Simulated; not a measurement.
# Rb_Mg in MgF2 (P4_2/mnm), charge +1, part 2 of 3

Aim: the structure, spin and electronic states of Rb_Mg in MgF2 (P4_2/mnm) with charge +1. The model is a cell of 72 host atoms with 1 Mg taken out and 1 Rb put in.

Plane-wave PAW DFT, PBEsol; relaxation and single points of a defect supercell at fixed charge in a uniform background.

So far. Step 2 (Relaxing the atoms, PBEsol): After 80 cycles the residual stands at 2.3, against 0.20 at cycle 41 and a least value of 0.040. The cap of 80 cycles in the input ended the loop.

## 3. Relaxation

Level of this step: plane-wave PAW DFT, PBEsol; relaxation of all atoms of a defect supercell at fixed charge in a uniform background; PAW set soft_1.

Random displacements of about 0.05 Å break the site symmetry at the start, so that the relaxation can reach a distorted minimum if there is one. Forces are taken at one point at (¼, ¼, ¼). The cell holds 1 electron fewer than the neutral one, with a uniform background that keeps it neutral on the whole.

Run again with a Fermi–Dirac width of 0.01 eV in place of fixed occupations.

qp1.relax_smeared/input.yaml

```yaml
crystal:
  lattice:
    - [9.27873723, 0.0, 0.0]
    - [0.0, 9.27873723, 0.0]
    - [0.0, 0.0, 9.19092355]
  atoms:
    - { symbol: Mg, position: [0.25, 0.25, 0.16666667] }
    - { symbol: Mg, position: [0.0, 0.0, 0.0] }
    - { symbol: F, position: [0.34826869, 0.34826869, 0.0] }
    - { symbol: F, position: [0.40173131, 0.09826869, 0.16666667] }
    - { symbol: F, position: [0.15173131, 0.15173131, 0.0] }
    - { symbol: F, position: [0.09826869, 0.40173131, 0.16666667] }
    - { symbol: Mg, position: [0.25, 0.25, 0.5] }
    - { symbol: Mg, position: [0.0, 0.0, 0.33333333] }
    - { symbol: F, position: [0.34826869, 0.34826869, 0.33333333] }
    - { symbol: F, position: [0.40173131, 0.09826869, 0.5] }
    - { symbol: F, position: [0.15173131, 0.15173131, 0.33333333] }
    - { symbol: F, position: [0.09826869, 0.40173131, 0.5] }
    - { symbol: Mg, position: [0.25, 0.25, 0.83333333] }
    - { symbol: Mg, position: [0.0, 0.0, 0.66666667] }
    - { symbol: F, position: [0.34826869, 0.34826869, 0.66666667] }
    - { symbol: F, position: [0.40173131, 0.09826869, 0.83333333] }
    - { symbol: F, position: [0.15173131, 0.15173131, 0.66666667] }
    - { symbol: F, position: [0.09826869, 0.40173131, 0.83333333] }
    - { symbol: Mg, position: [0.25, 0.75, 0.16666667] }
    - { symbol: Mg, position: [0.0, 0.5, 0.0] }
    - { symbol: F, position: [0.34826869, 0.84826869, 0.0] }
    - { symbol: F, position: [0.40173131, 0.59826869, 0.16666667] }
    - { symbol: F, position: [0.15173131, 0.65173131, 0.0] }
    - { symbol: F, position: [0.09826869, 0.90173131, 0.16666667] }
    - { symbol: Mg, position: [0.25, 0.75, 0.5] }
    - { symbol: Mg, position: [0.0, 0.5, 0.33333333] }
    - { symbol: F, position: [0.34826869, 0.84826869, 0.33333333] }
    - { symbol: F, position: [0.40173131, 0.59826869, 0.5] }
    - { symbol: F, position: [0.15173131, 0.65173131, 0.33333333] }
    - { symbol: F, position: [0.09826869, 0.90173131, 0.5] }
    - { symbol: Mg, position: [0.25, 0.75, 0.83333333] }
    - { symbol: Mg, position: [0.0, 0.5, 0.66666667] }
    - { symbol: F, position: [0.34826869, 0.84826869, 0.66666667] }
    - { symbol: F, position: [0.40173131, 0.59826869, 0.83333333] }
    - { symbol: F, position: [0.15173131, 0.65173131, 0.66666667] }
    - { symbol: F, position: [0.09826869, 0.90173131, 0.83333333] }
    - { symbol: Mg, position: [0.75, 0.25, 0.16666667] }
    - { symbol: Mg, position: [0.5, 0.0, 0.0] }
    - { symbol: F, position: [0.84826869, 0.34826869, 0.0] }
    - { symbol: F, position: [0.90173131, 0.09826869, 0.16666667] }
    - { symbol: F, position: [0.65173131, 0.15173131, 0.0] }
    - { symbol: F, position: [0.59826869, 0.40173131, 0.16666667] }
    - { symbol: Mg, position: [0.75, 0.25, 0.5] }
    - { symbol: Mg, position: [0.5, 0.0, 0.33333333] }
    - { symbol: F, position: [0.84826869, 0.34826869, 0.33333333] }
    - { symbol: F, position: [0.90173131, 0.09826869, 0.5] }
    - { symbol: F, position: [0.65173131, 0.15173131, 0.33333333] }
    - { symbol: F, position: [0.59826869, 0.40173131, 0.5] }
    - { symbol: Mg, position: [0.75, 0.25, 0.83333333] }
    - { symbol: Mg, position: [0.5, 0.0, 0.66666667] }
    - { symbol: F, position: [0.84826869, 0.34826869, 0.66666667] }
    - { symbol: F, position: [0.90173131, 0.09826869, 0.83333333] }
    - { symbol: F, position: [0.65173131, 0.15173131, 0.66666667] }
    - { symbol: F, position: [0.59826869, 0.40173131, 0.83333333] }
    - { symbol: Mg, position: [0.75, 0.75, 0.16666667] }
    - { symbol: Mg, position: [0.5, 0.5, 0.0] }
    - { symbol: F, position: [0.84826869, 0.84826869, 0.0] }
    - { symbol: F, position: [0.90173131, 0.59826869, 0.16666667] }
    - { symbol: F, position: [0.65173131, 0.65173131, 0.0] }
    - { symbol: F, position: [0.59826869, 0.90173131, 0.16666667] }
    - { symbol: Mg, position: [0.75, 0.75, 0.5] }
    - { symbol: Mg, position: [0.5, 0.5, 0.33333333] }
    - { symbol: F, position: [0.84826869, 0.84826869, 0.33333333] }
    - { symbol: F, position: [0.90173131, 0.59826869, 0.5] }
    - { symbol: F, position: [0.65173131, 0.65173131, 0.33333333] }
    - { symbol: F, position: [0.59826869, 0.90173131, 0.5] }
    - { symbol: Mg, position: [0.75, 0.75, 0.83333333] }
    - { symbol: Rb, position: [0.5, 0.5, 0.66666667] }
    - { symbol: F, position: [0.84826869, 0.84826869, 0.66666667] }
    - { symbol: F, position: [0.90173131, 0.59826869, 0.83333333] }
    - { symbol: F, position: [0.65173131, 0.65173131, 0.66666667] }
    - { symbol: F, position: [0.59826869, 0.90173131, 0.83333333] }
  host:
    repeats: [2, 2, 3]
    atoms:
      - { symbol: Mg, position: [0.5, 0.5, 0.5] }
      - { symbol: Mg, position: [0.0, 0.0, 0.0] }
      - { symbol: F, position: [0.69653738, 0.69653738, 0.0] }
      - { symbol: F, position: [0.80346262, 0.19653738, 0.5] }
      - { symbol: F, position: [0.30346262, 0.30346262, 0.0] }
      - { symbol: F, position: [0.19653738, 0.80346262, 0.5] }
total_charge: 1
basis:
  ecutwfc: 420
  xc_grid: 2
hamiltonian:
  xc: pbesol
  pseudopotentials: { kind: paw, paw: { folder: soft_1 }, xc_functional: pbe }
kpoints:
  mp_grid: { grid: [1, 1, 1], shift: [0.25, 0.25, 0.25] }
scf:
  occupations: { method: fermi_dirac, width: 0.01 }
  max_iter: 80
output:
  forces: true
  charged_corrections:
    epsilon: [2.03, 2.03, 2.06]
    static_epsilon: [5.73, 5.73, 4.84]
    defect_position: [0.5, 0.5, 0.666667]
relax:
  f_tol: 0.02
  max_steps: 80
  random_displacement: { amplitude: 0.05, seed: 861 }
checkpoint:
  write: "../qp1.relax_smeared.run"
  compress: false
  write_wavefunctions: true
  write_every: 100000
```

Started as:

```
dft run input.yaml --threads 4 --pin off --max-ram 15073MiB --backend cpu --events-out ev --progress --plain --runs-dir out
```

Numbers of over 12 decimals in the logs are rounded to 6 here.

The program printed:

```text
[...]
Crystal: 72 atoms, lattice volume = 791.292 Å³
Basis set: ecut = 420 eV, 15483 PW (Γ), exchange–correlation on 128×128×128 points (8 copies of the dense FFT grid, shifted against one another)
Bands: 359, of which v1, the nominal top of the filled ones, is band 287 counted from 1 (286 counted from 0)
Symmetry: 1 space group operations
k-points: 1
[...]
SCF iter   1: F=—  HF=-85751.839534 eV  |F-HF|=—  |Δ(HF+E_count)|=         —  Δρ=1.19e-1  dr2=8.71e1  ethr=3.10e-3  ⟨swp⟩=6.0  Hψ=1538  notcnv=0  defer=18
[...]
SCF iter  18: F=-85724.797596 eV  HF=-85724.797603 eV  |F-HF|=7.07e-6  |Δ(HF+E_count)|=   6.39e-6  Δρ=4.23e-5  dr2=8.73e-6  ethr=1.74e-9  ⟨swp⟩=3.0  Hψ=1046  notcnv=0
SCF 1 converged in 18 iterations: F = -85724.797596 eV  dr2 = 8.73e-6
[...]
relax step   1: F+E_penalty+E_count = -85724.79759559 eV  Δ(F+E_penalty+E_count) = +0.000e0 eV  max|allowed force component| = 4.599e0 eV/Å  Δτ_max = 0.0000 Å  (18 SCF iters, dr2 threshold 1.00e-5 eV, accepted)
[... the SCF cycles and remarks between the steps are left out from here to the last step ...]
relax step   2: F+E_penalty+E_count = -85728.39576136 eV  Δ(F+E_penalty+E_count) = -3.598e0 eV  max|allowed force component| = 2.002e0 eV/Å  Δτ_max = 0.1990 Å  (16 SCF iters, dr2 threshold 1.00e-4 eV, accepted)
relax step   3: F+E_penalty+E_count = -85729.57542349 eV  Δ(F+E_penalty+E_count) = -1.180e0 eV  max|allowed force component| = 6.744e-1 eV/Å  Δτ_max = 0.2000 Å  (18 SCF iters, dr2 threshold 1.00e-4 eV, accepted)
relax step   4: F+E_penalty+E_count = -85729.87852488 eV  Δ(F+E_penalty+E_count) = -3.031e-1 eV  max|allowed force component| = 1.612e-1 eV/Å  Δτ_max = 0.1633 Å  (21 SCF iters, dr2 threshold 5.16e-5 eV, accepted)
relax step   5: F+E_penalty+E_count = -85729.93603437 eV  Δ(F+E_penalty+E_count) = -5.751e-2 eV  max|allowed force component| = 9.643e-2 eV/Å  Δτ_max = 0.2000 Å  (27 SCF iters, dr2 threshold 1.62e-6 eV, accepted)
relax step   6: F+E_penalty+E_count = -85729.94512272 eV  Δ(F+E_penalty+E_count) = -9.088e-3 eV  max|allowed force component| = 6.121e-2 eV/Å  Δτ_max = 0.1083 Å  (27 SCF iters, dr2 threshold 5.81e-7 eV, accepted)
relax step   7: F+E_penalty+E_count = -85729.94364004 eV  Δ(F+E_penalty+E_count) = +1.483e-3 eV  max|allowed force component| = 9.788e-2 eV/Å  Δτ_max = 0.2000 Å  (21 SCF iters, dr2 threshold 1.34e-6 eV, rejected (line search))
relax step   8: F+E_penalty+E_count = -85729.95240239 eV  Δ(F+E_penalty+E_count) = -7.280e-3 eV  max|allowed force component| = 5.042e-2 eV/Å  Δτ_max = 0.0961 Å  (28 SCF iters, accepted)
relax step   9: F+E_penalty+E_count = -85729.95432926 eV  Δ(F+E_penalty+E_count) = -1.927e-3 eV  max|allowed force component| = 1.042e-2 eV/Å  Δτ_max = 0.0251 Å  (16 SCF iters, dr2 threshold 1.02e-6 eV, accepted)
iter 1 solved again at ethr=1.46e-10 eV; its pass at ethr=3.10e-3 eV (dr2=8.38e-7 eV) is discarded
[...]
SCF iter   7: F=-85729.954330 eV  HF=-85729.954330 eV  |F-HF|=4.72e-8  |Δ(HF+E_count)|=   4.55e-9  Δρ=2.78e-6  dr2=5.52e-8  ethr=1.74e-11  ⟨swp⟩=3.0  Hψ=847  notcnv=0
SCF 10 converged in 7 iterations: F = -85729.954330 eV  dr2 = 5.52e-8
relax step  10: F+E_penalty+E_count = -85729.95432964 eV  Δ(F+E_penalty+E_count) = -3.781e-7 eV  max|allowed force component| = 1.031e-2 eV/Å  Δτ_max = 0.0000 Å  (7 SCF iters, accepted)
NSCF: frozen V_eff on 1 k-points
the band table was solved once a step of the walk had ended and its energy, with any forces and stress, was formed, with the checks that follow a solve (1380 applications of the Hamiltonian). They found nothing against the state; [...]
SCF converged after 7 iterations
Free energy (F): -85729.954330 eV
[...]
Internal energy: -85729.923849 eV  (E = F + TS)
E sigma→0 (E₀):  -85729.939089 eV
Entropy (-TS):   -0.030480 eV (-0.423 meV/atom)
Fermi energy:    2.253093 eV
[...]
--- Forces (eV/Å), atoms counted from 1 ---
  atom   1  Mg    -0.00397518     0.00006525    -0.00189565
  atom   2  Mg     0.00072977    -0.00131479    -0.00078463
  [... 12 atoms left out ...]
  atom  15  F      0.00325713     0.00419149     0.00373878
  [... 12 atoms left out ...]
  atom  28  F      0.00587360    -0.00122058     0.00394054
  [... 5 atoms left out ...]
  atom  34  F     -0.00069144    -0.00412431    -0.00009468
  atom  35  F      0.00179649    -0.00020022     0.00235389
  [... 12 atoms left out ...]
  atom  48  F     -0.00609020     0.00144497    -0.00076462
  [... 5 atoms left out ...]
  atom  54  F     -0.00342063     0.00095590    -0.00087221
  [... 1 atom left out ...]
  atom  56  Mg     0.00077363     0.00201043    -0.00843525
  [... 5 atoms left out ...]
  atom  62  Mg     0.00058195     0.00717485    -0.00196054
  [... 5 atoms left out ...]
  atom  68  Rb     0.00157244     0.00481941     0.01030854
  [... 2 atoms left out ...]
  atom  71  F     -0.00108124    -0.00685327    -0.00536982
  [... 1 atom left out ...]
  max |Σ_I F_I| component: 4.92e-5 eV/Å
--- Charged-cell corrections in eV (Makov–Payne, q = +1.000 e, ε = [5.730, 5.730, 4.840]) ---
  F (periodic)     = -85729.954330  (uncorrected; the corrections below are reported, never added to it)
  E_corr1          = +0.406973  (monopole, q²α_M/2ε̄L, of the cell on which ε is isotropic)
  F Makov-Payne    = -85729.547357  (F + E_corr1; no measured alignment; for a localised charge, not one spread in a band: unchecked)
  no potential alignment in this run, which stands beside a crystal: run the host's input off dft write-host-input, and read the two finished runs by dft place-levels (neither reads a slab, a wire or a sheet, whose cell leaves a vacuum)
--- Band table (eV) ---
[...]
--- Relaxed structure (10 steps of the walk, 9 accepted, 0 SCFs on fresh bases) ---
  F+E_penalty+E_count = -85729.95432964 eV   max|allowed force component| = 1.031e-2 eV/Å
  atoms:
    - { symbol: Mg, position: [0.247856, 0.253005, 0.165561] }
    - { symbol: Mg, position: [0.002345, -0.000551, 0.002096] }
    [... 12 atoms left out ...]
    - { symbol: F, position: [0.312404, 0.345594, 0.664896] }
    [... 12 atoms left out ...]
    - { symbol: F, position: [0.392271, 0.605872, 0.474016] }
    [... 5 atoms left out ...]
    - { symbol: F, position: [0.395195, 0.607752, 0.858097] }
    - { symbol: F, position: [0.150631, 0.652801, 0.666879] }
    [... 12 atoms left out ...]
    - { symbol: F, position: [0.605033, 0.367609, 0.441859] }
    [... 5 atoms left out ...]
    - { symbol: F, position: [0.622319, 0.385443, 0.891327] }
    [... 1 atom left out ...]
    - { symbol: Mg, position: [0.496609, 0.504978, 0.007997] }
    [... 5 atoms left out ...]
    - { symbol: Mg, position: [0.494843, 0.502919, 0.325204] }
    [... 5 atoms left out ...]
    - { symbol: Rb, position: [0.534415, 0.472465, 0.665258] }
    [... 2 atoms left out ...]
    - { symbol: F, position: [0.654910, 0.694806, 0.669574] }
    [... 1 atom left out ...]
```

Run time: 4.2 min. Hardware: 4 threads of Arm Neoverse V1, shared host; peak memory 1.8 GiB; 16 min of CPU time.

Relaxation path:

```
step  energy less that of the first step (eV)  largest force component (eV/Å)
   1                                   0.0000                          4.5994
   2                                  -3.5982                          2.0019
   3                                  -4.7778                          0.6744
   4                                  -5.0809                          0.1612
   5                                  -5.1384                          0.0964
   6                                  -5.1475                          0.0612
   7                                  -5.1460                          0.0979
   8                                  -5.1548                          0.0504
   9                                  -5.1567                          0.0104
  10                                  -5.1567                          0.0103
```

Relaxation step 7 was tried and not accepted.

The atoms that moved most (Å, from the sites as typed, ahead of the random displacement, the mean shift of all atoms taken out):

```
atom      dx      dy      dz  length
 F48   0.062  -0.323  -0.535   0.628
 F54   0.222  -0.158   0.532   0.598
Rb68   0.318  -0.262  -0.014   0.413
 F71   0.029   0.393   0.026   0.395
 F15  -0.334  -0.031  -0.017   0.336
 F28  -0.089   0.064  -0.239   0.263
 F34  -0.061   0.081   0.227   0.249
 F47   0.101  -0.139  -0.058   0.182
```

The largest force component ends at 0.0103 eV/Å, within the tolerance of 0.02 eV/Å. The energy fell by 5.16 eV, counted from the randomly displaced start.

Neighbours of Rb68 at the end:

```
atom  distance (Å)
 F71         2.347
 F48         2.365
 F15         2.373
 F54         2.374
 F28         2.522
 F34         2.527
 F51         3.044
 F53         3.100
Mg62         3.160
```

(Continued in part 3 of 3.)

[Logs are printed without paths, hosts, clocks, repeated set-up lines and the standing remarks that a program may print on its own settings, such as how far it seeks lower states.]

[Hosts, paths, dates, database ids (printed as entryN), source tags and the programs' standing remarks are cut or masked in the printed files.]

[A defect's name tells the site on which it was built; relaxed atoms can leave that site.]

[For some hosts the program warned that the k-mesh of the response run may be too coarse for force constants and the static dielectric constant; such warnings are not shown here.]
